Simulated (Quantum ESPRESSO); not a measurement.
## KZnF3 (Pm-3m): functionals and potentials for phonons

Wanted: the same phonon run on KZnF3 (Pm-3m) at several levels.

Method: DFT LDA, scalar-relativistic, plane waves, PseudoDojo norm-conserving pseudopotentials, in Quantum ESPRESSO 7.5.

## (1) Starting point

It takes space group Pm-3m (No. 221, cubic). Conventional cell: a = 4.050 Å, b = 4.050 Å, c = 4.050 Å, α = 90.00°, β = 90.00°, γ = 90.00°. Nearest to K lie 12 F at 2.86 Å. Zn has 6 F at 2.02 Å nearest. F has 2 Zn at 2.02 Å and 4 K at 2.86 Å nearest. Farther neighbours and most contacts between anions are not listed.

Coordinates:

```
CELL_PARAMETERS angstrom
4.05000 0.00000 0.00000
0.00000 4.05000 0.00000
0.00000 0.00000 4.05000
ATOMIC_POSITIONS crystal
K 0.00000 0.00000 0.00000
Zn 0.50000 0.50000 0.50000
F 0.50000 0.50000 0.00000
F 0.00000 0.50000 0.50000
F 0.50000 0.00000 0.50000
```

## (2) A probe with smearing

Before anything dear is run, a loose run with smearing shows whether this is a metal and how far the cell is from rest.

probe.in reads:

```
&control
   calculation = 'scf'
   prefix = 'x'
   outdir = './tmp'
   pseudo_dir = './pseudo'
   tprnfor = .true.
   tstress = .true.
   verbosity = 'high'
/
&system
   ibrav = 1
   celldm(1) = 7.6533908
   nat = 5
   ntyp = 3
   ecutwfc = 84.0
   occupations = 'smearing'
   smearing = 'gaussian'
   degauss = 0.01
/
&electrons
   conv_thr = 1.0d-07
   mixing_beta = 0.7
   electron_maxstep = 100
/
ATOMIC_SPECIES
 K      39.0983  K.upf
 Zn     65.3800  Zn.upf
 F      18.9984  F.upf
ATOMIC_POSITIONS crystal
 K      0.000000000   0.000000000   0.000000000
 Zn     0.500000000   0.500000000   0.500000000
 F      0.500000000   0.500000000   0.000000000
 F      0.000000000   0.500000000   0.500000000
 F      0.500000000   0.000000000   0.500000000
K_POINTS automatic
 4 4 4 0 0 0
```

On the command line:

```console
OMP_NUM_THREADS=1 mpirun -n 8 pw.x -nk 8 -in probe.in > probe.out
```

The log of the run:

```text
[banners, grids, parts of the stress and lines that vanish by symmetry left out]
Program PWSCF v.7.5
     bravais-lattice index     =            1
     lattice parameter (alat)  =       7.6534  a.u.
[...]
kinetic-energy cutoff     =      84.0000  Ry
     charge density cutoff     =     336.0000  Ry
     scf convergence threshold =      1.0E-07
[...]
Exchange-correlation= SLA  PW   NOGX NOGC
                           (   1   4   0   0   0   0   0)
[...]
48 Sym. Ops., with inversion, found
[...]
(     0          1          0      )
                  (     0          0          1      )
[...]
(  0.0000000  1.0000000  0.0000000 )
                  (  0.0000000  0.0000000  1.0000000 )
[...]
(     0         -1          0      )
                  (     0          0          1      )
[...]
( -1.0000000  0.0000000  0.0000000 )
                  (  0.0000000  1.0000000  0.0000000 )
[...]
number of k points=    10  Gaussian smearing, width (Ry)=  0.0100
[...]
End of self-consistent calculation
[...]
the Fermi energy is     5.2160 ev
!    total energy              =    -625.58829531 Ry
[...]
convergence has been achieved in   7 iterations
[...]
atom    1 type  1   force =     0.00000000    0.00000000    0.00000000
     atom    2 type  2   force =     0.00000000    0.00000000    0.00000000
     atom    3 type  3   force =     0.00000000    0.00000000    0.00000000
     atom    4 type  3   force =     0.00000000    0.00000000    0.00000000
     atom    5 type  3   force =     0.00000000    0.00000000    0.00000000
[...]
Total force =     0.000000     Total SCF correction =     0.000000
[...]
total   stress  (Ry/bohr**3)                   (kbar)     P=      -51.11
[...]
XML data file, charge density, pseudopotentials, collected wavefunctions

   JOB DONE.
```

Run time: 5.2 s. Hardware: 8 MPI ranks of Arm Neoverse V2, shared host; 40 s of CPU time.

This step gave:

- volume per atom: 13.29 Å³
- pressure: -5.111 GPa
- gap on the k-mesh: 3.736 eV

A gap of 3.7 eV opens on this mesh, so the crystal is taken as an insulator; the start stands at -5.1 GPa.

## (3) Relaxing the cell and atoms

The relaxation runs at a cutoff a fifth above that of the response, since stress converges more slowly with the basis than frequencies do. Forces and stress are brought to rest with tight thresholds.

relax.in reads:

```
&control
   calculation = 'vc-relax'
   prefix = 'x'
   outdir = './tmp'
   pseudo_dir = './pseudo'
   tprnfor = .true.
   tstress = .true.
   forc_conv_thr = 2.0d-05
   etot_conv_thr = 1.0d-07
   nstep = 40
/
&system
   ibrav = 1
   celldm(1) = 7.6533908
   nat = 5
   ntyp = 3
   ecutwfc = 101
   occupations = 'fixed'
   nbnd = 27
/
&electrons
   conv_thr = 1.0d-11
   mixing_beta = 0.7
   electron_maxstep = 100
/
&ions
/
&cell
   press_conv_thr = 0.2
/
ATOMIC_SPECIES
 K      39.0983  K.upf
 Zn     65.3800  Zn.upf
 F      18.9984  F.upf
ATOMIC_POSITIONS crystal
 K      0.000000000   0.000000000   0.000000000
 Zn     0.500000000   0.500000000   0.500000000
 F      0.500000000   0.500000000   0.000000000
 F      0.000000000   0.500000000   0.500000000
 F      0.500000000   0.000000000   0.500000000
K_POINTS automatic
 6 6 6 0 0 0
```

On the command line:

```console
OMP_NUM_THREADS=1 mpirun -n 8 pw.x -nk 8 -in relax.in > relax.out
```

The log of the run:

```text
[banners, grids, parts of the stress and lines that vanish by symmetry left out]
[banner, memory and clock lines left out]
Program PWSCF v.7.5

[...]
kinetic-energy cutoff     =     101.0000  Ry
     charge density cutoff     =     404.0000  Ry
     scf convergence threshold =      1.0E-11
[...]
energy convergence thresh.=      1.0E-07
     force convergence thresh. =      2.0E-05
     press convergence thresh. =      2.0E-01
     Exchange-correlation= SLA  PW   NOGX NOGC
                           (   1   4   0   0   0   0   0)
[...]
48 Sym. Ops., with inversion, found
[...]
number of k points=    20
[...]
End of self-consistent calculation
[...]
highest occupied, lowest unoccupied level (ev):     4.6019    8.3380
!    total energy              =    -625.58837530 Ry
[...]
convergence has been achieved in  11 iterations
[...]
atom    1 type  1   force =     0.00000000    0.00000000    0.00000000
     atom    2 type  2   force =     0.00000000    0.00000000    0.00000000
     atom    3 type  3   force =     0.00000000    0.00000000    0.00000000
     atom    4 type  3   force =     0.00000000    0.00000000    0.00000000
     atom    5 type  3   force =     0.00000000    0.00000000    0.00000000
     Total force =     0.000000     Total SCF correction =     0.000000
[...]
total   stress  (Ry/bohr**3)                   (kbar)     P=      -50.81
[...]
number of bfgs steps    =   0
[...]
CELL_PARAMETERS (alat=  7.65339080)
[...]
ATOMIC_POSITIONS (crystal)
K                0.0000000000        0.0000000000        0.0000000000
Zn               0.5000000000        0.5000000000        0.5000000000
F                0.5000000000        0.5000000000        0.0000000000
F                0.0000000000        0.5000000000        0.5000000000
[...]
New effective cutoffs (rho, wfc):  410.10  102.75
[...]
End of self-consistent calculation
[...]
highest occupied, lowest unoccupied level (ev):     5.0242    8.8383
!    total energy              =    -625.59158441 Ry
[...]
convergence has been achieved in   9 iterations
[...]
atom    1 type  1   force =     0.00000000    0.00000000    0.00000000
     atom    2 type  2   force =     0.00000000    0.00000000    0.00000000
     atom    3 type  3   force =     0.00000000    0.00000000    0.00000000
     atom    4 type  3   force =     0.00000000    0.00000000    0.00000000
     atom    5 type  3   force =     0.00000000    0.00000000    0.00000000
     Total force =     0.000000     Total SCF correction =     0.000000
[...]
total   stress  (Ry/bohr**3)                   (kbar)     P=      -30.66
[...]
number of bfgs steps    =   1
[...]
CELL_PARAMETERS (alat=  7.65339080)
[...]
ATOMIC_POSITIONS (crystal)
[...]
New effective cutoffs (rho, wfc):  420.70  105.41
[...]
End of self-consistent calculation
[...]
highest occupied, lowest unoccupied level (ev):     5.6708    9.6037
!    total energy              =    -625.59313983 Ry
[...]
convergence has been achieved in  11 iterations
[...]
atom    1 type  1   force =     0.00000000    0.00000000    0.00000000
     atom    2 type  2   force =     0.00000000    0.00000000    0.00000000
     atom    3 type  3   force =     0.00000000    0.00000000    0.00000000
     atom    4 type  3   force =     0.00000000    0.00000000    0.00000000
[...]
Total force =     0.000000     Total SCF correction =     0.000000
[...]
total   stress  (Ry/bohr**3)                   (kbar)     P=        4.05
[...]
number of bfgs steps    =   2
[...]
CELL_PARAMETERS (alat=  7.65339080)
[...]
ATOMIC_POSITIONS (crystal)
[...]
New effective cutoffs (rho, wfc):  419.47  105.10
[...]
End of self-consistent calculation
[...]
highest occupied, lowest unoccupied level (ev):     5.5952    9.5142
!    total energy              =    -625.59316358 Ry
[...]
convergence has been achieved in   9 iterations
[...]
Total force =     0.000000     Total SCF correction =     0.000000
[...]
total   stress  (Ry/bohr**3)                   (kbar)     P=       -0.26
[...]
number of bfgs steps    =   3
[...]
CELL_PARAMETERS (alat=  7.65339080)
[...]
ATOMIC_POSITIONS (crystal)
[...]
New effective cutoffs (rho, wfc):  419.55  105.12
[...]
End of self-consistent calculation
[...]
highest occupied, lowest unoccupied level (ev):     5.5997    9.5195
!    total energy              =    -625.59316368 Ry
[...]
convergence has been achieved in   7 iterations
[...]
atom    3 type  3   force =     0.00000000    0.00000000    0.00000000
     atom    4 type  3   force =     0.00000000    0.00000000    0.00000000
     atom    5 type  3   force =     0.00000000    0.00000000    0.00000000
     Total force =     0.000000     Total SCF correction =     0.000000
[...]
total   stress  (Ry/bohr**3)                   (kbar)     P=       -0.00
[...]
bfgs converged in   5 scf cycles and   4 bfgs steps
[...]
End of BFGS Geometry Optimization
     Final enthalpy           =    -625.5931636773 Ry
     File ./tmp/x.bfgs deleted, as requested
[...]
CELL_PARAMETERS (alat=  7.65339080)
[...]
ATOMIC_POSITIONS (crystal)
[...]
F                0.0000000000        0.5000000000        0.5000000000
F                0.5000000000        0.0000000000        0.5000000000
[...]
Final scf calculation at the relaxed structure.
[...]
kinetic-energy cutoff     =     101.0000  Ry
     charge density cutoff     =     404.0000  Ry
     scf convergence threshold =      1.0E-13
[...]
press convergence thresh. =      2.0E-01
     Exchange-correlation= SLA  PW   NOGX NOGC
                           (   1   4   0   0   0   0   0)
[...]
48 Sym. Ops., with inversion, found
[...]
number of k points=    20
[...]
End of self-consistent calculation
[...]
highest occupied, lowest unoccupied level (ev):     5.5997    9.5195
!    total energy              =    -625.59314998 Ry
[...]
convergence has been achieved in  12 iterations
[...]
atom    1 type  1   force =     0.00000000    0.00000000    0.00000000
     atom    2 type  2   force =     0.00000000    0.00000000    0.00000000
     atom    3 type  3   force =     0.00000000    0.00000000    0.00000000
     atom    4 type  3   force =     0.00000000    0.00000000    0.00000000
     atom    5 type  3   force =     0.00000000    0.00000000    0.00000000
     Total force =     0.000000     Total SCF correction =     0.000000
[...]
total   stress  (Ry/bohr**3)                   (kbar)     P=       -0.04
[...]
XML data file, charge density, pseudopotentials, collected wavefunctions
```

Elapsed: 59 s, on 8 MPI ranks.

Relaxation path:

| step | energy less that of the first step (eV) | largest force (eV/Å) | pressure (GPa) | volume (Å³) |
| --- | --- | --- | --- | --- |
| 1 | 0.0000 | 0.0000 | -5.08 | 66.43 |
| 2 | -0.0437 | 0.0000 | -3.07 | 64.72 |
| 3 | -0.0648 | 0.0000 | 0.40 | 62.29 |
| 4 | -0.0651 | 0.0000 | -0.03 | 62.57 |
| 5 | -0.0651 | 0.0000 | 0.00 | 62.55 |
| 6 | -0.0650 | 0.0000 | 0.00 | 62.55 |

| conventional cell, symmetrised | before | after | change |
| --- | --- | --- | --- |
| a (Å) | 4.050 | 3.970 | -2.0 % |
| b (Å) | 4.050 | 3.970 | -2.0 % |
| c (Å) | 4.050 | 3.970 | -2.0 % |
| volume (Å³/atom) | 13.29 | 12.51 | -5.8 % |

The relaxed structure:

```
K Zn F
1.0
     3.96955    0.00000    0.00000
     0.00000    3.96955    0.00000
     0.00000    0.00000    3.96955
K Zn F
1 1 3
Direct
  0.00000 0.00000 0.00000
  0.50000 0.50000 0.50000
  0.50000 0.50000 0.00000
  0.00000 0.50000 0.50000
  0.50000 0.00000 0.50000
```

The last row of the table of steps is pw.x's closing run on a basis chosen anew for the final cell, so its energy can jump.

This step gave:

* volume per atom: 12.51 Å³
* pressure: -0.004 GPa
* gap on the k-mesh: 3.920 eV

The volume changes by -5.8 % from the cell with which this run began.

## (4) Self-consistent run for the response

The response is built on this ground state, so it is converged far tighter than an energy would need. With a gap, occupations are fixed, which also allows the response to an electric field.

scf.in reads:

```
&control
   calculation = 'scf'
   prefix = 'x'
   outdir = './tmp'
   pseudo_dir = './pseudo'
   tprnfor = .true.
   tstress = .true.
/
&system
   ibrav = 1
   celldm(1) = 7.50136061
   nat = 5
   ntyp = 3
   ecutwfc = 84.0
   occupations = 'fixed'
   nbnd = 27
/
&electrons
   conv_thr = 1.0d-12
   mixing_beta = 0.7
   electron_maxstep = 100
/
ATOMIC_SPECIES
 K      39.0983  K.upf
 Zn     65.3800  Zn.upf
 F      18.9984  F.upf
ATOMIC_POSITIONS crystal
 K      0.000000000   0.000000000   0.000000000
 Zn     0.500000000   0.500000000   0.500000000
 F      0.500000000   0.500000000   0.000000000
 F      0.000000000   0.500000000   0.500000000
 F      0.500000000   0.000000000   0.500000000
K_POINTS automatic
 6 6 6 0 0 0
```

On the command line:

```console
OMP_NUM_THREADS=1 mpirun -n 8 pw.x -nk 8 -in scf.in > scf.out
```

The log of the run:

```text
[banners, grids, parts of the stress and lines that vanish by symmetry left out]
[banner, memory and clock lines left out]
Program PWSCF v.7.5

[...]
kinetic-energy cutoff     =      84.0000  Ry
     charge density cutoff     =     336.0000  Ry
     scf convergence threshold =      1.0E-12
[...]
Exchange-correlation= SLA  PW   NOGX NOGC
                           (   1   4   0   0   0   0   0)
[...]
48 Sym. Ops., with inversion, found
[...]
number of k points=    20
[...]
End of self-consistent calculation
[...]
highest occupied, lowest unoccupied level (ev):     5.5996    9.5195
!    total energy              =    -625.59307242 Ry
[...]
convergence has been achieved in  11 iterations
[...]
atom    1 type  1   force =     0.00000000    0.00000000    0.00000000
     atom    2 type  2   force =     0.00000000    0.00000000    0.00000000
     atom    3 type  3   force =     0.00000000    0.00000000    0.00000000
     atom    4 type  3   force =     0.00000000    0.00000000    0.00000000
     atom    5 type  3   force =     0.00000000    0.00000000    0.00000000
     Total force =     0.000000     Total SCF correction =     0.000000
[...]
total   stress  (Ry/bohr**3)                   (kbar)     P=       -0.08
[...]
XML data file, charge density, pseudopotentials, collected wavefunctions
```

It took 9.1 s on 8 MPI ranks; 72 s of CPU time.

Numbers from this step:

| Quantity | Value |
| --- | --- |
| pressure | -0.008 GPa |

The cell stands at -0.008 GPa, close enough for phonons.

(Part 1 of 4 ends here.)

[Host names and launcher messages were left out of these logs when they were recorded.]

[Logs are printed without paths, hosts, clocks, repeated set-up lines and the standing remarks that a program may print on its own settings, such as how far it seeks lower states.]

[Hosts, paths, dates, database ids (printed as entryN), source tags and the programs' standing remarks are cut or masked in the printed files.]
